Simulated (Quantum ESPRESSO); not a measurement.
# AgI (Fm-3m): converging a phonon run

Aim: how the phonons of AgI (Fm-3m) move with one setting, and at what cost.

Program: Quantum ESPRESSO 7.5. Level of theory: DFT LDA, scalar-relativistic, plane waves, GBRV ultrasoft pseudopotentials. Results are calculated unless marked as measured.

## 1. The starting structure

It takes space group Fm-3m (No. 225, cubic). The conventional cell has a = 6.169 Å, b = 6.169 Å, c = 6.169 Å, α = 90.00°, β = 90.00°, γ = 90.00°. Ag has 6 I at 3.08 Å nearest. I has 6 Ag at 3.08 Å nearest. Farther neighbours and most contacts between anions are not listed.

Coordinates:

```cif
data_structure
_symmetry_space_group_name_H-M 'Fm-3m'
_symmetry_Int_Tables_number 225
_cell_length_a 6.1690
_cell_length_b 6.1690
_cell_length_c 6.1690
_cell_angle_alpha 90.000
_cell_angle_beta 90.000
_cell_angle_gamma 90.000
_cell_volume 234.77
loop_
_atom_site_label
_atom_site_type_symbol
_atom_site_symmetry_multiplicity
_atom_site_Wyckoff_symbol
_atom_site_fract_x
_atom_site_fract_y
_atom_site_fract_z
_atom_site_occupancy
Ag1 Ag 4 a 0.00000 0.00000 0.00000 1
I1 I 4 b 0.00000 0.50000 0.00000 1
```

## 2. A first look

Before anything dear is run, a loose run with smearing shows whether this is a metal and how far the cell is from rest.

File probe.in:

```
&control
   calculation = 'scf'
   prefix = 'x'
   outdir = './tmp'
   pseudo_dir = './pseudo'
   tprnfor = .true.
   tstress = .true.
   verbosity = 'high'
/
&system
   ibrav = 0
   nat = 2
   ntyp = 2
   ecutwfc = 40.0
   ecutrho = 240.0
   occupations = 'smearing'
   smearing = 'gaussian'
   degauss = 0.01
/
&electrons
   conv_thr = 1.0d-07
   mixing_beta = 0.7
   electron_maxstep = 100
/
ATOMIC_SPECIES
 Ag    107.8682  Ag.upf
 I     126.9045  I.upf
CELL_PARAMETERS angstrom
    -3.084500000    0.000000000    3.084500000
     0.000000000    3.084500000    3.084500000
    -3.084500000    3.084500000    0.000000000
ATOMIC_POSITIONS crystal
 Ag     0.000000000   0.000000000   0.000000000
 I      0.500000000   0.500000000   0.500000000
K_POINTS automatic
 6 6 6 0 0 0
```

Started as:

```
> OMP_NUM_THREADS=1 mpirun -n 4 pw.x -nk 4 -in probe.in > probe.out
```

Log:

```text
[banners, grids, parts of the stress and lines that vanish by symmetry left out]
Program PWSCF v.7.5
     Message from routine setup:
     using ibrav=0 with symmetry is DISCOURAGED, use correct ibrav instead
[...]
kinetic-energy cutoff     =      40.0000  Ry
     charge density cutoff     =     240.0000  Ry
     scf convergence threshold =      1.0E-07
[...]
Exchange-correlation= SLA  PZ   NOGX NOGC
                           (   1   1   0   0   0   0   0)
[...]
48 Sym. Ops., with inversion, found
[...]
(     0          1          0      )
                  (     0          0          1      )
[...]
(  0.0000000  1.0000000  0.0000000 )
                  ( -0.0000000 -0.0000000  1.0000000 )
[...]
(     1          0         -1      )
                  (     0          0         -1      )
[...]
( -0.0000000 -1.0000000 -0.0000000 )
[...]
(     0          1         -1      )
                  (     0          1          0      )
[...]
( -1.0000000  0.0000000  0.0000000 )
                  (  0.0000000  1.0000000 -0.0000000 )
[...]
number of k points=    16  Gaussian smearing, width (Ry)=  0.0100
[...]
End of self-consistent calculation
[...]
the Fermi energy is     7.3526 ev
!    total energy              =    -360.40746404 Ry
[...]
convergence has been achieved in   9 iterations
[...]
atom    1 type  1   force =    -0.00000000   -0.00000000    0.00000000
     atom    2 type  2   force =     0.00000000   -0.00000000   -0.00000000
[...]
Total force =     0.000000     Total SCF correction =     0.000000
[...]
total   stress  (Ry/bohr**3)                   (kbar)     P=      -57.11
[...]
XML data file, charge density, pseudopotentials, collected wavefunctions

   JOB DONE.
```

The job ended after 3 s (4 MPI ranks of AMD EPYC 9R45, shared host; 11 s of CPU time).

Numbers from this step:

| Quantity | Value |
| --- | --- |
| volume per atom | 29.35 Å³ |
| pressure | -5.711 GPa |
| gap on the k-mesh | 0.5054 eV |

A gap of 0.51 eV opens on this mesh, so the crystal is taken as an insulator; the start stands at -5.7 GPa.

## 3. Relaxing the cell and atoms

The harmonic expansion starts where the forces on the atoms vanish, and stress shifts the frequencies, so cell and atoms are relaxed with tight thresholds.

File relax.in:

```
&control
   calculation = 'vc-relax'
   prefix = 'x'
   outdir = './tmp'
   pseudo_dir = './pseudo'
   tprnfor = .true.
   tstress = .true.
   forc_conv_thr = 2.0d-05
   etot_conv_thr = 1.0d-07
   nstep = 40
/
&system
   ibrav = 0
   nat = 2
   ntyp = 2
   ecutwfc = 40.0
   ecutrho = 240.0
   occupations = 'fixed'
   nbnd = 15
/
&electrons
   conv_thr = 1.0d-11
   mixing_beta = 0.7
   electron_maxstep = 100
/
&ions
/
&cell
   press_conv_thr = 0.1
/
ATOMIC_SPECIES
 Ag    107.8682  Ag.upf
 I     126.9045  I.upf
CELL_PARAMETERS angstrom
    -3.084500000    0.000000000    3.084500000
     0.000000000    3.084500000    3.084500000
    -3.084500000    3.084500000    0.000000000
ATOMIC_POSITIONS crystal
 Ag     0.000000000   0.000000000   0.000000000
 I      0.500000000   0.500000000   0.500000000
K_POINTS automatic
 8 8 8 0 0 0
```

Started as:

```
> OMP_NUM_THREADS=1 mpirun -n 4 pw.x -nk 4 -in relax.in > relax.out
```

Log:

```text
[banners, grids, parts of the stress and lines that vanish by symmetry left out]
[banner, memory and clock lines left out]
Program PWSCF v.7.5

[...]
kinetic-energy cutoff     =      40.0000  Ry
     charge density cutoff     =     240.0000  Ry
     scf convergence threshold =      1.0E-11
[...]
energy convergence thresh.=      1.0E-07
     force convergence thresh. =      2.0E-05
     press convergence thresh. =      1.0E-01
     Exchange-correlation= SLA  PZ   NOGX NOGC
                           (   1   1   0   0   0   0   0)
[...]
48 Sym. Ops., with inversion, found
[...]
number of k points=    29
[...]
End of self-consistent calculation
[...]
highest occupied, lowest unoccupied level (ev):     7.0807    7.5878
!    total energy              =    -360.40767105 Ry
[...]
convergence has been achieved in  10 iterations
[...]
atom    1 type  1   force =     0.00000000    0.00000000    0.00000000
     atom    2 type  2   force =     0.00000000   -0.00000000    0.00000000
     Total force =     0.000000     Total SCF correction =     0.000000
[...]
total   stress  (Ry/bohr**3)                   (kbar)     P=      -57.86
[...]
number of bfgs steps    =   0
[...]
CELL_PARAMETERS (angstrom)
[...]
ATOMIC_POSITIONS (crystal)
Ag               0.0000000000        0.0000000000        0.0000000000
I                0.5000000000        0.5000000000        0.5000000000
[...]
New effective cutoffs (rho, wfc):  244.14   40.80
[...]
End of self-consistent calculation
[...]
highest occupied, lowest unoccupied level (ev):     7.5511    7.9823
!    total energy              =    -360.41190039 Ry
[...]
convergence has been achieved in   7 iterations
[...]
atom    1 type  1   force =     0.00000000    0.00000000   -0.00000000
     atom    2 type  2   force =     0.00000000    0.00000000    0.00000000
     Total force =     0.000000     Total SCF correction =     0.000000
[...]
total   stress  (Ry/bohr**3)                   (kbar)     P=      -49.95
[...]
number of bfgs steps    =   1
[...]
WARNING: bfgs curvature condition failed, Theta= 0.945
[...]
CELL_PARAMETERS (angstrom)
[...]
ATOMIC_POSITIONS (crystal)
Ag              -0.0000000000        0.0000000000        0.0000000000
I                0.5000000000        0.5000000000        0.5000000000
[...]
CELL_PARAMETERS (angstrom)
[...]
ATOMIC_POSITIONS (crystal)
[...]
New effective cutoffs (rho, wfc):  263.17   43.97
[...]
End of self-consistent calculation
[...]
highest occupied, lowest unoccupied level (ev):     9.4834    9.6015
!    total energy              =    -360.41974251 Ry
[...]
convergence has been achieved in   5 iterations
[...]
atom    1 type  1   force =     0.00000000    0.00000000   -0.00000000
     atom    2 type  2   force =    -0.00000000    0.00000000    0.00000000
     Total force =     0.000000     Total SCF correction =     0.000000
[...]
total   stress  (Ry/bohr**3)                   (kbar)     P=        0.00
[...]
number of bfgs steps    =   5
[...]
resetting bfgs history
[...]
CELL_PARAMETERS (angstrom)
[...]
ATOMIC_POSITIONS (crystal)
[...]
New effective cutoffs (rho, wfc):  263.14   43.97
[...]
End of self-consistent calculation
[...]
highest occupied, lowest unoccupied level (ev):     9.4807    9.5992
!    total energy              =    -360.41974250 Ry
[...]
convergence has been achieved in   5 iterations
[...]
atom    1 type  1   force =     0.00000000    0.00000000    0.00000000
     atom    2 type  2   force =    -0.00000000   -0.00000000   -0.00000000
     Total force =     0.000000     Total SCF correction =     0.000000
[...]
total   stress  (Ry/bohr**3)                   (kbar)     P=       -0.09
[...]
number of bfgs steps    =   5
[...]
resetting bfgs history
     Message from routine bfgs:
[...]
CELL_PARAMETERS (angstrom)
[...]
ATOMIC_POSITIONS (crystal)
[...]
New effective cutoffs (rho, wfc):  263.14   43.97
[...]
End of self-consistent calculation
[...]
highest occupied, lowest unoccupied level (ev):     9.4807    9.5992
!    total energy              =    -360.41974250 Ry
[...]
convergence has been achieved in   1 iterations
[...]
atom    1 type  1   force =    -0.00000000    0.00000000    0.00000000
     atom    2 type  2   force =     0.00000000   -0.00000000   -0.00000000
     Total force =     0.000000     Total SCF correction =     0.000000
[...]
total   stress  (Ry/bohr**3)                   (kbar)     P=       -0.09
[...]
Message from routine bfgs:
[...]
bfgs failed after   8 scf cycles and   5 bfgs steps, convergence not achieved
[...]
End of BFGS Geometry Optimization
     Final enthalpy           =    -360.4197424981 Ry
     File ./tmp/x.bfgs deleted, as requested
[...]
CELL_PARAMETERS (angstrom)
[...]
ATOMIC_POSITIONS (crystal)
Ag              -0.0000000000        0.0000000000        0.0000000000
I                0.5000000000        0.5000000000        0.5000000000
[...]
XML data file, charge density, pseudopotentials, collected wavefunctions
```

Elapsed: 15 s, on 4 MPI ranks.

The run stopped without converging: the BFGS search stopped short of its thresholds.

## 4. Results

```yaml
last_step: not converged: the BFGS search stopped short of its thresholds
```

**Reading.** The chain ended before any phonons were found, so nothing is said of the vibrations.

[Host names and launcher messages were left out of these logs when they were recorded.]

[Logs are printed without paths, hosts, clocks, repeated set-up lines and the standing remarks that a program may print on its own settings, such as how far it seeks lower states.]

[Hosts, paths, dates, database ids (printed as entryN), source tags and the programs' standing remarks are cut or masked in the printed files.]
